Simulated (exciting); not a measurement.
# S K-edge absorption of BaS, all-electron BSE, part 2 of 3

How far do the exchange and direct terms reshape the S K edge of BaS?

exciting sodium; X-ray absorption, core-level Bethe-Salpeter equation, exchange and statically screened direct term, Tamm-Dancoff, all-electron LAPW+lo PBE.

So far. Step 3 (A richer basis for the empty states): Against the first ground state the total energy moves by -6 meV an atom and the gap by 0.00 eV.

## (4) Screening, kernels and BSE for S atom 2

The absorber has 6 Ba at 3.19 Å (octahedral, site symmetry m-3m).

File input.xml:

```
<input>
  <title>BaS</title>
  <structure speciespath="." autormt="false" epslat="1.0e-5">
    <crystal>
      <basevect>0.0000000000 6.0353128094 6.0353128094</basevect>
      <basevect>6.0353128094 0.0000000000 6.0353128094</basevect>
      <basevect>6.0353128094 6.0353128094 0.0000000000</basevect>
    </crystal>
    <species speciesfile="Ba.xml" rmt="2.464">
      <atom coord="0.0000000000 0.0000000000 0.0000000000"/>
    </species>
    <species speciesfile="S.xml" rmt="2.300">
      <atom coord="0.5000000000 0.5000000000 0.5000000000"/>
    </species>
  </structure>
  <groundstate do="skip" xctype="GGA_PBE" ngridk="4 4 4" rgkmax="7" gmaxvr="14" nempty="8" swidth="0.001" maxscl="100" epsengy="1e-5"/>
  <xs xstype="BSE" ngridk="4 4 4" ngridq="4 4 4" vkloff="0.097 0.273 0.493" rgkmax="7" nempty="40" gqmax="3" lmaxapwwf="5" lmaxemat="2" broad="0.01654" tevout="true">
    <energywindow intv="87.725 89.342" points="439"/>
    <screening screentype="full" nempty="61"/>
    <BSE xas="true" xasspecies="2" xasatom="1" xasedge="K" bsetype="singlet" nstlxas="1 36"/>
    <qpointset>
      <qpoint>0 0 0</qpoint>
    </qpointset>
    <plan>
      <doonly task="xsgeneigvec"/>
      <doonly task="writepmatxs"/>
      <doonly task="scrgeneigvec"/>
      <doonly task="scrwritepmat"/>
      <doonly task="screen"/>
      <doonly task="scrcoulint"/>
      <doonly task="exccoulint"/>
    </plan>
  </xs>
</input>
```

File input.xml for the last start (plan only):

```
  <plan>
    <doonly task="bse"/>
  </plan>
```

The run is started by

```console
$ OMP_NUM_THREADS=1 mpirun -n 2 exciting
$ OMP_NUM_THREADS=2 exciting
```

Numbers of over 12 decimals in the logs are rounded to 6 here.

Output:

```text
| EXCITING SODIUM started for task xsgeneigvec ( 301)                          =
One-shot GS runs for BSE calculations
One-shot GS runs for k+qmt/2 grids
Info(xsgeneigvec): Generating eigenvectors for Q-point      1
Info(xsgeneigvec): Generation of eigenvectors finished
| EXCITING SODIUM started for task writepmatxs ( 320)                          =
Info(writepmatxs): Momentum matrix elements finished
| EXCITING SODIUM started for task scrgeneigvec ( 401)                         =
One-shot GS runs for BSE calculations
One-shot GS runs for k+qmt/2 grids
Info(xsgeneigvec): Generating eigenvectors for Q-point      1
Using screening GS parameters.
Info(xsgeneigvec): Generation of eigenvectors finished
| EXCITING SODIUM started for task scrwritepmat ( 420)                         =
Info(writepmatxs): Momentum matrix elements finished
Info(scrwritepmat): Momentum matrix elements for screening finished
| EXCITING SODIUM started for task screen ( 430)                               =
Info(screenlauncher): Calculating screening for unshifted q-grid.
Info(screenlauncher): Number of q points:       8
Info(screenlauncher): lowest (partially)  unoccupied state:     14
Info(screenlauncher): highest (partially) occupied state  :     13
Info(screenlauncher): number of occupied states considered:   13
Info(screenlauncher): number of unoccupied states considered:   62
Info(screenlauncher): Starting loop over q-points
Info(screenlauncher): Screening for unshifted q-grid finished
Info(screenlauncher): Screening finished
| EXCITING SODIUM started for task scrcoulint ( 440)                           =
Info(scrcoulintlauncher): Setting up screened Coulomb interaction matrix W.
Info(scrcoulintlauncher): Using momentum transfer vectors from list :   1 to  1
Info(scrcoulintlauncher): Calculating screened Coulomb interaction matrix W
Info(scrcoulintlauncher): Momentum transfer list index: iqmt=  1
Info(scrcoulintlauncher): Momentum transfer: vqmtl=   0.000   0.000   0.000
Info(scrcoulintlauncher): Calculating RR block of W
Info(scrcoulint): Inspecting occupations...
Info(setranges_modxs): Number of non-reduced k-points:       64
Info(setranges_modxs): Number of states considered:       54
Info(setranges_modxs): Number of (partially) occupied states:       10
Info(setranges_modxs): Highest (partially) occupied states:       13
Info(setranges_modxs): Number of (partially) unoccupied states:       41
Info(setranges_modxs): Lowest (partially) unoccupied states:       14
Info(scrcoulint): Selecting transitions...
Info(select_transitions): Inspecting transitions in the  band interval:
  lowest occupied state:   1
  highest occupied state:   2
  lowest unoccupied state:  14
  highest unoccupied state:  49
  Opening gap with a scissor of:      0.000/H      0.000/eV
Info(select_transitions): Number of participating transitions:    4608
Info(scrcoulint): Size of file SCCLI will be about     0.160675 GB
Info(scrcoulint): Using q-grid
Info(scrcoulint): Number of reduced q-points:      8
Info(scrcoulint): Number of non-reduced q-points:     64
Info(scrcoulint): Calculating W(G1,G2,qr) fourier coefficients
Info(scrcoulint): Calculating W matrix elements
Info(scrcoulintlauncher): Screened coulomb interaction finished for iqmt=   1
| EXCITING SODIUM started for task exccoulint ( 441)                           =
Info(exccoulintlauncher): Setting up exchange interaction matrix V.
Info(exccoulintlauncher): Using momentum transfer vectors from list :   1 to  1
Info(exccoulintlauncher):Calculating exchange interaction matrix V
Info(exccoulintlauncher): Momentum transfer list index: iqmt=  1
Info(exccoulintlauncher): Momentum transfer: vqmtl=   0.000   0.000   0.000
Info(exccoulintlauncher): Calculating RR block of V
Info(exccoulint): Inspecting occupations...
Info(setranges_modxs): Number of non-reduced k-points:       64
Info(setranges_modxs): Number of states considered:       54
Info(setranges_modxs): Number of (partially) occupied states:       10
Info(setranges_modxs): Highest (partially) occupied states:       13
Info(setranges_modxs): Number of (partially) unoccupied states:       41
Info(setranges_modxs): Lowest (partially) unoccupied states:       14
Info(exccoulint): Selecting transitions...
Info(select_transitions): Inspecting transitions in the  band interval:
  lowest occupied state:   1
  highest occupied state:   2
  lowest unoccupied state:  14
  highest unoccupied state:  49
  Opening gap with a scissor of:      0.000/H      0.000/eV
Info(select_transitions): Number of participating transitions:    4608
Info(exccoulint): Size of file EXCLI will be about     0.160675 GB
Info(exccoulint): Generating plane wave matrix elements for momentum transfer iqmt=   1
  Timing (in seconds)	   :     917.492
Info(exccoulint): Generating V matrix elements
Info(exccoulint): Zeroing Coulomb potential at G+qmt index:  1
Info(exccoulintlauncher): Exchange interaction finished for iqmt=   1
| EXCITING SODIUM started for task bse ( 445)                                  =
Info(bselauncher): Init time:    1.240462
Info(bselauncher): Setting up and diagonalizing BSE Hamiltonian.
Info(bselauncher): Using momentum transfer vectors from list :   1 to  1
Info(bselauncher): Distributing qmt-points over   1 processes.
Info(bselauncher): BSE type: singlet
Info(bselauncher): Momentum transfer list index: iqmt=  1
Info(bselauncher): Momentum transfer: vqmtl=   0.000   0.000   0.000
Info(bse): Inspecting occupations...
Info(setranges_modxs): Number of non-reduced k-points:       64
Info(setranges_modxs): Number of states considered:       54
Info(setranges_modxs): Number of (partially) occupied states:       10
Info(setranges_modxs): Highest (partially) occupied states:       13
Info(setranges_modxs): Number of (partially) unoccupied states:       41
Info(setranges_modxs): Lowest (partially) unoccupied states:       14
Info(select_transitions): Inspecting transitions in the  band interval:
  lowest occupied state:   1
  highest occupied state:   2
  lowest unoccupied state:  14
  highest unoccupied state:  49
  Opening gap with a scissor of:      0.000/H      0.000/eV
Info(select_transitions): Number of participating transitions:    4608
Info(bse): Selecting transitions...
Info(bse):bsegap (eV):  2399.284164
Info(bse): Assembling BSE matrix
  RR/RA blocks of global BSE-Hamiltonian:
  Size of the Hamiltonian:    4608
  Number of k-points:      64
  Distributing matrix to   1 processes
  Local matrix shape   4608 x  4608
Info(bse): max local RAM needed for BSE matrices ~     0.316406 GB
Info(setup_bse_block): Setting up RR part of hamiltonian
Info(setup_bse_block): Singlet spin state
Info(bse): Diagonalizing RR Hamiltonian (TDA)
Info(bse): Invoking Lapack routine ZHEEVR
      4608 eigen solutions found in the interval:
         i1=       1 i2=    4608
Info(bse): Writing excition energies and oscillator strengths to text file.
Info(makespectrum_dist): Making spectrum using formula for coupling with time reversed AR basis.
Info(makespectrum_dist): Using formalism for vanishing momentum transfer.
Info(writederived): Writing quantities derived from the macroscopic dielectric function.
Info(bselauncher): Spectrum finished for iqmt=  1
Info(bselauncher): All done for BSE type singlet
```

Elapsed: 26 min, on 2 MPI ranks of Arm Neoverse V1, shared host.

Wall time by task: xsgeneigvec 6.3 s, writepmatxs 11 s, scrgeneigvec 4.1 s, scrwritepmat 2.9 s, screen 85 s, scrcoulint 7 min, exccoulint 15 min, bse 81 s.

The S K spectrum of S atom 2 (energy from the Kohn–Sham onset, core level to the lowest empty state found on the meshes used, 2399.13 eV; the ground-state mesh sets it, and the shifted mesh has its lowest transition 0.16 eV above it; Im ε scaled to the maximum of the singlet run; cut below the end of the band set):

| E (eV) | Im ε |
| --- | --- |
| -4.0 | 0.02 |
| -3.5 | 0.03 |
| -3.0 | 0.03 |
| -2.5 | 0.04 |
| -2.0 | 0.05 |
| -1.5 | 0.07 |
| -1.0 | 0.11 |
| -0.5 | 0.19 |
| 0.0 | 0.39 |
| 0.5 | 0.68 |
| 1.0 | 0.90 |
| 1.5 | 0.96 |
| 2.0 | 1.00 |
| 2.5 | 0.96 |
| 3.0 | 0.88 |
| 3.5 | 0.81 |
| 4.0 | 0.73 |
| 4.5 | 0.74 |
| 5.0 | 0.87 |
| 5.5 | 0.78 |
| 6.0 | 0.62 |
| 6.5 | 0.56 |
| 7.0 | 0.53 |
| 7.5 | 0.43 |
| 8.0 | 0.38 |
| 8.5 | 0.31 |
| 9.0 | 0.31 |
| 9.5 | 0.26 |
| 10.0 | 0.22 |
| 10.5 | 0.26 |
| 11.0 | 0.35 |
| 11.5 | 0.39 |
| 12.0 | 0.37 |
| 12.5 | 0.32 |
| 13.0 | 0.30 |
| 13.5 | 0.31 |
| 14.0 | 0.33 |
| 14.5 | 0.36 |
| 15.0 | 0.35 |
| 15.5 | 0.34 |
| 16.0 | 0.32 |
| 16.5 | 0.30 |
| 17.0 | 0.29 |
| 17.5 | 0.31 |
| 18.0 | 0.31 |
| 18.5 | 0.30 |
| 19.0 | 0.30 |
| 19.5 | 0.32 |
| 20.0 | 0.38 |
| 20.5 | 0.47 |
| 21.0 | 0.43 |
| 21.5 | 0.39 |
| 22.0 | 0.42 |
| 22.5 | 0.39 |
| 23.0 | 0.32 |

Maxima (height): 2.0 eV (1.00), 5.1 eV (0.88), 11.6 eV (0.39), 14.5 eV (0.36), 17.8 eV (0.31), 20.6 eV (0.47) and 22.1 eV (0.42).

The Hamiltonian has 4608 rows. The lowest groups of eigenvalues and the brightest ones, on the scale above (the program counts from the shifted mesh's onset, 0.16 eV higher). Core spinors bring spin-forbidden partners, so dark means forbidden by spin or by symmetry, and the shifted mesh splits states that symmetry would keep together:

```
energy (eV)  states within 10 meV  relative strength
     -0.392                     2              0.021
     -0.249                     4              0.070
     -0.114                     2             0.0014
     -0.012                     2               0.31
      0.075                     2               0.17
      0.109                     2              0.024
      0.859                     2               0.75
      1.766                     4               0.78
      2.072                     4               1.00
      2.357                     4               0.81
      4.745                     4               0.99
      5.213                     2               0.83
     20.312                     6               0.82
```

## (5) Independent particles

input.xml: that of step 4 with these lines changed.

```diff
@@ -19,3 +19,3 @@
     <screening screentype="full" nempty="61"/>
-    <BSE xas="true" xasspecies="2" xasatom="1" xasedge="K" bsetype="singlet" nstlxas="1 36"/>
+    <BSE xas="true" xasspecies="2" xasatom="1" xasedge="K" bsetype="IP" nstlxas="1 36"/>
     <qpointset>
@@ -24,9 +24,3 @@
     <plan>
-      <doonly task="xsgeneigvec"/>
-      <doonly task="writepmatxs"/>
-      <doonly task="scrgeneigvec"/>
-      <doonly task="scrwritepmat"/>
-      <doonly task="screen"/>
-      <doonly task="scrcoulint"/>
-      <doonly task="exccoulint"/>
+      <doonly task="bse"/>
     </plan>
```

The run is started by

```console
$ OMP_NUM_THREADS=2 exciting
```

Output:

```text
| EXCITING SODIUM started for task bse ( 445)                                  =
Info(bselauncher): Init time:    1.239924
Info(bselauncher): Setting up and diagonalizing BSE Hamiltonian.
Info(bselauncher): Using momentum transfer vectors from list :   1 to  1
Info(bselauncher): Distributing qmt-points over   1 processes.
Info(bselauncher): BSE type: IP
Info(bselauncher): Momentum transfer list index: iqmt=  1
Info(bselauncher): Momentum transfer: vqmtl=   0.000   0.000   0.000
Info(bse): Inspecting occupations...
Info(setranges_modxs): Number of non-reduced k-points:       64
[...]
highest unoccupied state:  49
  Opening gap with a scissor of:      0.000/H      0.000/eV
Info(select_transitions): Number of participating transitions:    4608
Info(bse): Selecting transitions...
Info(bse):bsegap (eV):  2399.284164
Info(bse): IP requested, nothing much to do
Info(bse): Writing excition energies and oscillator strengths to text file.
Info(makespectrum_dist): Making spectrum using formula for coupling with time reversed AR basis.
Info(makespectrum_dist): Using formalism for vanishing momentum transfer.
Info(writederived): Writing quantities derived from the macroscopic dielectric function.
Info(bselauncher): Spectrum finished for iqmt=  1
Info(bselauncher): All done for BSE type IP
```

It took 3 s on 2 threads.

Maxima (height): 3.7 eV (0.59), 6.5 eV (0.77), 7.9 eV (0.71), 9.6 eV (0.48) and 21.5 eV (0.53); 3 lower ones aren't listed. Against the singlet run the r.m.s. difference is 54 %. The highest maximum lies at 6.5 eV (0.77), against 2.0 eV (1.00).

## (6) Exchange alone

input.xml: that of step 5 with these lines changed.

```diff
@@ -19,3 +19,3 @@
     <screening screentype="full" nempty="61"/>
-    <BSE xas="true" xasspecies="2" xasatom="1" xasedge="K" bsetype="IP" nstlxas="1 36"/>
+    <BSE xas="true" xasspecies="2" xasatom="1" xasedge="K" bsetype="RPA" nstlxas="1 36"/>
     <qpointset>
```

The run is started by

```console
$ OMP_NUM_THREADS=2 exciting
```

Output:

```text
| EXCITING SODIUM started for task bse ( 445)                                  =
Info(bselauncher): Init time:    1.268805
Info(bselauncher): Setting up and diagonalizing BSE Hamiltonian.
Info(bselauncher): Using momentum transfer vectors from list :   1 to  1
Info(bselauncher): Distributing qmt-points over   1 processes.
Info(bselauncher): BSE type: RPA
Info(bselauncher): Momentum transfer list index: iqmt=  1
Info(bselauncher): Momentum transfer: vqmtl=   0.000   0.000   0.000
Info(bse): Inspecting occupations...
Info(setranges_modxs): Number of non-reduced k-points:       64
[...]
Info(setup_bse_block): Setting up RR part of hamiltonian
Info(setup_bse_block): Using RPA approximation
Info(bse): Diagonalizing RR Hamiltonian (TDA)
Info(bse): Invoking Lapack routine ZHEEVR
      4608 eigen solutions found in the interval:
         i1=       1 i2=    4608
Info(bse): Writing excition energies and oscillator strengths to text file.
Info(makespectrum_dist): Making spectrum using formula for coupling with time reversed AR basis.
Info(makespectrum_dist): Using formalism for vanishing momentum transfer.
Info(writederived): Writing quantities derived from the macroscopic dielectric function.
Info(bselauncher): Spectrum finished for iqmt=  1
Info(bselauncher): All done for BSE type RPA
```

Elapsed: 81 s, on 2 threads.

Maxima (height): 3.7 eV (0.59), 6.5 eV (0.77), 7.9 eV (0.71), 9.6 eV (0.48) and 21.5 eV (0.53); 3 lower ones aren't listed. The spectrum is that of the independent-particle run within 1 %.

## (7) Direct term alone

input.xml: that of step 6 with these lines changed.

```diff
@@ -19,3 +19,3 @@
     <screening screentype="full" nempty="61"/>
-    <BSE xas="true" xasspecies="2" xasatom="1" xasedge="K" bsetype="RPA" nstlxas="1 36"/>
+    <BSE xas="true" xasspecies="2" xasatom="1" xasedge="K" bsetype="triplet" nstlxas="1 36"/>
     <qpointset>
```

The run is started by

```console
$ OMP_NUM_THREADS=2 exciting
```

Output:

```text
| EXCITING SODIUM started for task bse ( 445)                                  =
Info(bselauncher): Init time:    1.237423
Info(bselauncher): Setting up and diagonalizing BSE Hamiltonian.
Info(bselauncher): Using momentum transfer vectors from list :   1 to  1
Info(bselauncher): Distributing qmt-points over   1 processes.
Info(bselauncher): BSE type: triplet
Info(bselauncher): Momentum transfer list index: iqmt=  1
Info(bselauncher): Momentum transfer: vqmtl=   0.000   0.000   0.000
Info(bse): Inspecting occupations...
[...]
Info(setup_bse_block): Setting up RR part of hamiltonian
Info(setup_bse_block): Triplet spin state
Info(bse): Diagonalizing RR Hamiltonian (TDA)
Info(bse): Invoking Lapack routine ZHEEVR
      4608 eigen solutions found in the interval:
         i1=       1 i2=    4608
Info(bse): Writing excition energies and oscillator strengths to text file.
Info(makespectrum_dist): Making spectrum using formula for coupling with time reversed AR basis.
Info(makespectrum_dist): Using formalism for vanishing momentum transfer.
Info(writederived): Writing quantities derived from the macroscopic dielectric function.
Info(bselauncher): Spectrum finished for iqmt=  1
Info(bselauncher): All done for BSE type triplet
```

Run time: 81 s. Hardware: 2 threads.

Maxima (height): 2.0 eV (1.00), 5.1 eV (0.88), 11.6 eV (0.39), 20.6 eV (0.47) and 22.1 eV (0.42); 2 lower ones aren't listed. The spectrum is that of the singlet run within 1 %.

## (8) Local-field cutoff

Changed against the first singlet run: cutoff of the kernels (bohr⁻¹) from 3 to 2.

input.xml: that of step 7 with these lines changed.

```diff
@@ -16,6 +16,6 @@
   <groundstate do="skip" xctype="GGA_PBE" ngridk="4 4 4" rgkmax="7" gmaxvr="14" nempty="8" swidth="0.001" maxscl="100" epsengy="1e-5"/>
-  <xs xstype="BSE" ngridk="4 4 4" ngridq="4 4 4" vkloff="0.097 0.273 0.493" rgkmax="7" nempty="40" gqmax="3" lmaxapwwf="5" lmaxemat="2" broad="0.01654" tevout="true">
+  <xs xstype="BSE" ngridk="4 4 4" ngridq="4 4 4" vkloff="0.097 0.273 0.493" rgkmax="7" nempty="40" gqmax="2" lmaxapwwf="5" lmaxemat="2" broad="0.01654" tevout="true">
     <energywindow intv="87.725 89.342" points="439"/>
     <screening screentype="full" nempty="61"/>
-    <BSE xas="true" xasspecies="2" xasatom="1" xasedge="K" bsetype="triplet" nstlxas="1 36"/>
+    <BSE xas="true" xasspecies="2" xasatom="1" xasedge="K" bsetype="singlet" nstlxas="1 36"/>
     <qpointset>
@@ -24,3 +24,6 @@
     <plan>
-      <doonly task="bse"/>
+      <doonly task="xsgeneigvec"/>
+      <doonly task="screen"/>
+      <doonly task="scrcoulint"/>
+      <doonly task="exccoulint"/>
     </plan>
```

File input.xml for the last start (plan only):

```
  <plan>
    <doonly task="bse"/>
  </plan>
```

The run is started by

```console
$ OMP_NUM_THREADS=1 mpirun -n 2 exciting
$ OMP_NUM_THREADS=2 exciting
```

Output:

```text
| EXCITING SODIUM started for task xsgeneigvec ( 301)                          =
One-shot GS runs for BSE calculations
One-shot GS runs for k+qmt/2 grids
Info(xsgeneigvec): Generating eigenvectors for Q-point      1
Info(xsgeneigvec): Generation of eigenvectors finished
| EXCITING SODIUM started for task screen ( 430)                               =
Info(screenlauncher): Calculating screening for unshifted q-grid.
Info(screenlauncher): Number of q points:       8
Info(screenlauncher): lowest (partially)  unoccupied state:     14
[...]
Info(setup_bse_block): Setting up RR part of hamiltonian
Info(setup_bse_block): Singlet spin state
Info(bse): Diagonalizing RR Hamiltonian (TDA)
Info(bse): Invoking Lapack routine ZHEEVR
      4608 eigen solutions found in the interval:
         i1=       1 i2=    4608
Info(bse): Writing excition energies and oscillator strengths to text file.
Info(makespectrum_dist): Making spectrum using formula for coupling with time reversed AR basis.
Info(makespectrum_dist): Using formalism for vanishing momentum transfer.
Info(writederived): Writing quantities derived from the macroscopic dielectric function.
Info(bselauncher): Spectrum finished for iqmt=  1
Info(bselauncher): All done for BSE type singlet
```

Run time: 13 min. Hardware: 2 MPI ranks.

Wall time by task: xsgeneigvec 6.4 s, screen 62 s, scrcoulint 5.9 min, exccoulint 5 min, bse 80 s.

These settings are cheaper. Against the singlet run the r.m.s. difference is 7 %. The highest maximum lies at 2.0 eV (0.92), against 2.0 eV (1.00). The kernels miss the short-range part of the Coulomb interaction, its components above their cutoff.

```
E (eV)  first run  this run
  -4.0       0.02      0.02
  -3.0       0.03      0.03
  -2.0       0.05      0.05
  -1.0       0.11      0.10
   0.0       0.39      0.38
   1.0       0.90      0.86
   2.0       1.00      0.92
   3.0       0.88      0.80
   4.0       0.73      0.67
   5.0       0.87      0.82
   6.0       0.62      0.60
   7.0       0.53      0.53
   8.0       0.38      0.38
   9.0       0.31      0.31
  10.0       0.22      0.21
  11.0       0.35      0.32
  12.0       0.37      0.36
  13.0       0.30      0.29
  14.0       0.33      0.31
  15.0       0.35      0.35
  16.0       0.32      0.32
  17.0       0.29      0.30
  18.0       0.31      0.32
  19.0       0.30      0.31
  20.0       0.38      0.38
  21.0       0.43      0.48
  22.0       0.42      0.48
  23.0       0.32      0.41
```

(Continued in part 3 of 3.)

[Banner, clock and machine lines of the logs are left out without a mark of their own.]

[Logs are printed without paths, hosts, clocks, repeated set-up lines and the standing remarks that a program may print on its own settings, such as how far it seeks lower states.]

[Hosts, paths, dates, database ids (printed as entryN), source tags and the programs' standing remarks are cut or masked in the printed files.]
